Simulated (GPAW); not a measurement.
# Dielectric function and optical constants of CuI (Marshite)

Wanted: where CuI (Marshite) starts to absorb, how strongly, and its refractive index. The cell comes from an older database entry, whose edges can differ from later determinations, mostly by under a per cent.

Method: DFT, PBE, plane-wave PAW (GPAW data sets), scalar-relativistic, RPA, optical limit, in GPAW 26.7.0.

The database entry behind the starting cell differs from later determinations by our own check (about 0.15 % long (mineral sample)), so it need not match the best structure at ambient conditions.

## 1. The starting structure

The structure is cubic, space group F-43m (No. 216). The conventional cell has a = 6.063 Å, b = 6.063 Å, c = 6.063 Å, α = 90.00°, β = 90.00°, γ = 90.00°. Nearest to I lie 4 Cu at 2.63 Å. Cu has 4 I at 2.63 Å nearest. Farther neighbours and most contacts between anions are not listed.

Structure file:

```
I Cu
1.0
     0.00000    3.03150    3.03150
     3.03150    0.00000    3.03150
     3.03150    3.03150    0.00000
I Cu
1 1
Direct
  0.00000 0.00000 0.00000
  0.75000 0.75000 0.75000
```

## 2. Bands for the response

At the fixed density, many empty bands are solved on the mesh of the response, since the spectrum sums over them.

This step: DFT, PBE, plane-wave PAW (GPAW data sets), scalar-relativistic, bands at fixed density (GPAW 26.7.0).

Input file nscf.py:

```python
from ase.dft.bandgap import bandgap
from gpaw import GPAW, FermiDirac

calc = GPAW('gs.gpw').fixed_density(kpts={'size': (10, 10, 10), 'gamma': True}, nbands=57, convergence={'bands': 51},
                                    occupations=FermiDirac(0.001), txt='nscf.txt')
print('gap (eV)', bandgap(calc, output=None)[0])
print('direct gap (eV)', bandgap(calc, direct=True, output=None)[0])
print('top band over the Fermi level (eV)', min(calc.get_eigenvalues(kpt=k)[50] for k in range(len(calc.get_ibz_k_points()))) - calc.get_fermi_level())
calc.write('full.gpw', mode='all')
```

Run with:

```bash
$ OMP_NUM_THREADS=1 python nscf.py
```

Numbers of over 12 decimals in the logs are rounded to 6 here.

Log:

```text
Diagonalizing LCAO Hamiltonian
Converting LCAO to pw mode
convergence criteria:
- Maximum integral of absolute [eigenst]ate change: 4e-08 eV^2 / valence electron
maximum number of iterations: 150

SCF iterations
|iter     |      energy | eigst |  dens |
|iter:   1||             | +3.91 |       |
|iter:   2||             | +2.59 |       |
|iter:   3||             | +1.53 |       |
|iter:   4||             | +0.24 |       |
|iter:   5||             | -0.76 |       |
|iter:   6||             | -1.78 |       |
|iter:   7||             | -2.55 |       |
|iter:   8||             | -3.47 |       |
|iter:   9||             | -4.18 |       |
|iter:  10||             | -5.01 |       |
|iter:  11||             | -5.69 |       |
|iter:  12||             | -6.45 |       |
|iter:  13||             | -6.99 |       |
|iter:  14||             | -7.36 |       |
|iter:  15||             | -7.67c|       |
SCF steps: 15
  __  _  _
 | _ |_)|_||  |
 |__||  | ||/\| - 26.7.0

Versions:
  Python: 3.12.14
  ASE:    3.29.0
  Numpy:  2.5.5
  Scipy:  1.18.1
  Libxc:  7.0.0

Input parameters:
  mode=PW(ecut=500.0),
  convergence={'bands': 51},
  gpts=array([24, 24, 24]),
  kpts=MonkhorstPack(size=(10, 10, 10), gamma=True),
  maxiter=150,
  nbands=57,
  occupations=Occupations(name='fermi-dirac', width=0.001, fixmagmom=False),
  parallel={},
  xc=XC(name='PBE')

--- standard output ---
gap (eV) 1.137254
direct gap (eV) 1.137254
top band over the Fermi level (eV) 37.966100
```

Run time: 4.3 min. Hardware: 1 thread of Intel Xeon at 2.50GHz (Skylake/Cascade Lake), shared host; peak memory 0.22 GiB.

Numbers from this step:

* gap on the k-mesh: 1.137 eV
* direct gap on the mesh: 1.137 eV

## 3. Dielectric function, RPA

Transitions between filled and empty bands, summed over the zone, give the optical response, so mesh, band count and broadening shape it.

The induced potential is part of this response.

This step: DFT, PBE, plane-wave PAW (GPAW data sets), scalar-relativistic, RPA, optical limit (GPAW 26.7.0).

Input file df.py:

```python
from gpaw.response.df import DielectricFunction

df = DielectricFunction('full.gpw', frequencies={'type': 'nonlinear', 'domega0': 0.03, 'omega2': 8},
                        ecut=50,
                        eta=0.15,
                        nbands=51,
                        txt='df.txt')
for direction in ['x']:
    df.get_dielectric_function(xc='RPA', direction=direction, filename=f'df_{direction}.csv')
```

Run with:

```bash
$ OMP_NUM_THREADS=1 python df.py
```

Log:

```text
Using integrator: PointIntegrator
NonLinearFrequencyDescriptor(from 0.000 to 59.487 eV, 487 points)
Nonperiodic BCs:  [False False False]
Using integrator: PointIntegrator
NonLinearFrequencyDescriptor(from 0.000 to 59.487 eV, 487 points)
Nonperiodic BCs:  [False False False]

Calculating chi0 body with:
    Ground state adapter containing:
    Number of spins: 1
    Number of kpoints: 1000
    Number of irreducible kpoints: 47
    Number of completely occupied states: 9
    Number of partially occupied states: 9

    Linear response parametrization:
    q_c: [0.0, 0.0, 0.0]
    Number of frequency points: 487
    Planewave cutoff: 50.0
    Number of bands: 51
    Number of planewaves: 59
    Broadening (eta): 0.15

Integrating chi0 body.

Symmetries of q_c:
    Direct symmetries (Uq -> q): 24
    Indirect symmetries (TUq -> q): 24
In total 48 allowed symmetries.

47 groups of equivalent kpoints. 95.3% reduction.

Integral kind: spectral function

Calculating chi0 optical extensions with:
    Ground state adapter containing:
    Number of spins: 1
    Number of kpoints: 1000
    Number of irreducible kpoints: 47
    Number of completely occupied states: 9
    Number of partially occupied states: 9

    Linear response parametrization:
    Number of frequency points: 487
    Planewave cutoff: 50.0
    Number of bands: 51
    Number of planewaves: 59
    Broadening (eta): 0.15
Integrating chi0 head and wings.

Symmetries of q_c:
    Direct symmetries (Uq -> q): 24
    Indirect symmetries (TUq -> q): 24
In total 48 allowed symmetries.

47 groups of equivalent kpoints. 95.3% reduction.

Integral kind: spectral function wings
```

The job ended after 45 s (1 thread; peak memory 0.31 GiB).

Numbers from this step:

| Item | Value |
| --- | --- |
| electronic dielectric constant ε∞, mean over x, y and z (by symmetry where fewer were run) | 6.090 |

Some rows of df_x.csv (energy; Re and Im without local fields; Re and Im with them):

```text
0.000000, 6.721024, 0.000000, 6.089812, 0.000000
0.429336, 6.806229, 0.065599, 6.172670, 0.064092
0.878195, 7.154823, 0.261296, 6.515483, 0.261402
1.347938, 7.170498, 0.528041, 6.499837, 0.530473
1.840057, 7.070976, 1.312760, 6.349380, 1.333221
2.356191, 7.874747, 1.925124, 7.085072, 1.924243
2.898142, 7.232870, 3.813161, 6.374485, 3.830875
3.467895, 6.131620, 3.838238, 5.060547, 3.960827
4.067647, 8.185342, 6.060799, 6.725018, 5.595954
4.699832, 3.470902, 7.481804, 2.438505, 6.675939
5.367152, 4.944828, 5.201308, 3.455640, 3.846320
6.072622, 3.883030, 8.242039, 3.597227, 5.727117
6.819608, 1.536210, 9.915397, 2.703022, 6.828950
7.611886, -3.179584, 4.283719, -2.704933, 4.493928
8.453705, -0.466244, 4.370495, -0.038503, 3.051765
9.349861, -1.348331, 3.812996, 0.018736, 3.014067
10.305790, -1.486656, 2.019782, -0.757918, 2.174104
11.327680, -0.818351, 1.246336, -0.532166, 1.287124
12.422601, -0.613834, 1.059953, -0.346038, 1.144411
13.598673, -0.288335, 0.866899, -0.089637, 0.894906
```

The Im ε, E ∥ x has structure finer than the step of the table below, so its rows give means over 0.5 eV, whole bins alone (the curve runs from 0 to 14.0 eV). Peaks (eV: height): 3.34: 4.58, 4.65: 6.90, 7.32: 7.51.

Sum at mesh points, not converged in k; values under the direct gap are tails of Lorentzian lines. The Im ε, E ∥ x by photon energy; means over each step:

```tsv
photon energy (eV)	Im ε, E ∥ x
0.5	0.0848
1.0	0.481
1.5	0.880
2.0	1.35
2.5	2.19
3.0	3.55
3.5	3.74
4.0	4.85
4.5	6.44
5.0	4.21
5.5	4.04
6.0	5.55
6.5	5.77
7.0	6.96
7.5	5.79
8.0	2.85
8.5	2.91
9.0	2.81
9.5	3.15
10.0	2.55
10.5	2.09
11.0	1.48
11.5	1.20
12.0	1.24
12.5	1.10
13.0	1.02
13.5	0.931
```

The reflectivity at normal incidence, E ∥ x has structure finer than the step of the table below, so its rows give means over 0.5 eV, whole bins alone (the curve runs from 0 to 14.0 eV). Peaks (eV: height): 2.78: 24.7, 4.70: 30.0, 7.55: 47.0, 10.03: 34.1, 10.81: 36.0, 12.42: 25.5.

Sum at mesh points, not converged in k. The reflectivity at normal incidence, E ∥ x by photon energy; means over each step:

photon energy (eV), reflectivity at normal incidence, E ∥ x (%) and a bar from the least value:
```
      0.5       18.3 
      1.0       19.2 #
      1.5       20.1 ##
      2.0       20.3 ##
      2.5       22.4 #####
      3.0       23.2 ######
      3.5       21.9 ####
      4.0       25.8 #########
      4.5       28.4 ############
      5.0       21.3 ####
      5.5       20.5 ###
      6.0       25.6 #########
      6.5       27.0 ##########
      7.0       32.7 #################
      7.5       43.7 ##############################
      8.0       33.9 ##################
      8.5       25.1 ########
      9.0       24.1 #######
      9.5       26.7 ##########
     10.0       32.7 #################
     10.5       32.4 #################
     11.0       34.1 ###################
     11.5       27.9 ###########
     12.0       21.6 ####
     12.5       23.7 ######
     13.0       20.9 ###
     13.5       19.6 #
```

The Im ε, E ∥ x has structure finer than the step of the table below, so its rows give means over 0.5 eV, whole bins alone (the curve runs from 0 to 14.0 eV). Peaks (eV: height): without local fields 3.34: 4.56, 4.65: 7.83, 6.87: 9.93; with local fields 3.34: 4.58, 4.65: 6.90, 7.32: 7.51.

Sum at mesh points, not converged in k; values under the direct gap are tails of Lorentzian lines. Table of Im ε, E ∥ x by photon energy; means over each step:

```tsv
photon energy (eV)	without local fields	with local fields
0.5	0.0864	0.0848
1.0	0.476	0.481
1.5	0.872	0.880
2.0	1.34	1.35
2.5	2.21	2.19
3.0	3.58	3.55
3.5	3.71	3.74
4.0	5.23	4.85
4.5	7.25	6.44
5.0	5.11	4.21
5.5	5.72	4.04
6.0	8.06	5.55
6.5	7.98	5.77
7.0	9.01	6.96
7.5	5.73	5.79
8.0	3.35	2.85
8.5	4.09	2.91
9.0	3.80	2.81
9.5	3.54	3.15
10.0	2.33	2.55
10.5	1.82	2.09
11.0	1.34	1.48
11.5	1.20	1.20
12.0	1.29	1.24
12.5	1.06	1.10
13.0	1.00	1.02
13.5	0.916	0.931
```

Sum at mesh points, not converged in k; values under the direct gap are tails of Lorentzian lines. Table of loss function −Im 1/ε at q → 0, E ∥ x by energy loss; read off at these points:

energy loss (eV), loss function −Im 1/ε at q → 0, E ∥ x and a bar:
```
     0.00       0.00 
     0.50       0.00 
     1.00       0.01 
     1.50       0.01 
     2.00       0.02 #
     2.50       0.04 #
     3.00       0.07 ##
     3.50       0.09 ###
     4.00       0.07 ##
     4.50       0.11 ###
     5.00       0.19 #####
     5.50       0.13 ####
     6.00       0.12 ####
     6.50       0.16 ####
     7.00       0.14 ####
     7.50       0.14 ####
     8.00       0.31 #########
     8.50       0.32 #########
     9.00       0.36 ##########
     9.50       0.31 #########
    10.00       0.34 ##########
    10.50       0.40 ############
    11.00       0.53 ###############
    11.50       0.71 ####################
    11.71       0.86 ########################
    12.00       0.78 ######################
    12.50       0.86 #########################
    12.67       0.99 ############################
    13.00       0.93 ###########################
    13.50       1.05 ##############################
```

Optical constants at common wavelengths, from n + ik = √ε:

```tsv
wavelength (nm)	n	k	R (%)	1/α
800	2.65	0.155	20.6	410 nm
633	2.59	0.219	19.9	230 nm
532	2.69	0.352	21.6	120 nm
450	2.82	0.597	24.6	60 nm
405	2.62	0.590	22.1	55 nm
365	2.50	0.890	23.3	33 nm
248	1.85	1.036	19.5	19 nm
```

Below the direct gap, k and the depth come from the tails of the Lorentzian lines, not from transitions.

Rows near the edge hang on the gap, which this functional as a rule makes too small, and phonon-assisted absorption is left out.

## 4. Summary of results

```yaml
electronic_dielectric_constant_eps_infinity_mean_over_x_y_and_z_by_symmetry_where_fewer_were_run_rpa: 6.09
```

At this level (PBE, RPA) CuI has ε∞ = 6.09 and n = 2.54 at 1550 nm. On the mesh the gap is 1.14 eV and the least direct gap 1.14 eV. Local fields change the static value along x from 6.72 to 6.09 (-9 %). Excitons and phonon-assisted transitions are missing; PBE gaps are as a rule too small, which pulls the onset down and ε∞ up. Spin-orbit coupling is left out although heavy atoms are present. In this version of GPAW the matrix elements of the optical limit are incomplete, which can lower ε − 1 by up to a tenth where first-row anions or d states rule, and shift it by more in d metals. The sum runs over mesh points 0.18 Å⁻¹ apart with no interpolation, so peaks are partly noise of the mesh; over so small a direct gap single mesh points weigh heavily, so ε∞, n and their changes from run to run can be far off.

[Machine, clock and banner lines and Python warnings are left out of the logs.]

[Logs are printed without paths, hosts, clocks, repeated set-up lines and the standing remarks that a program may print on its own settings, such as how far it seeks lower states.]

[Hosts, paths, dates, database ids (printed as entryN), source tags and the programs' standing remarks are cut or masked in the printed files.]
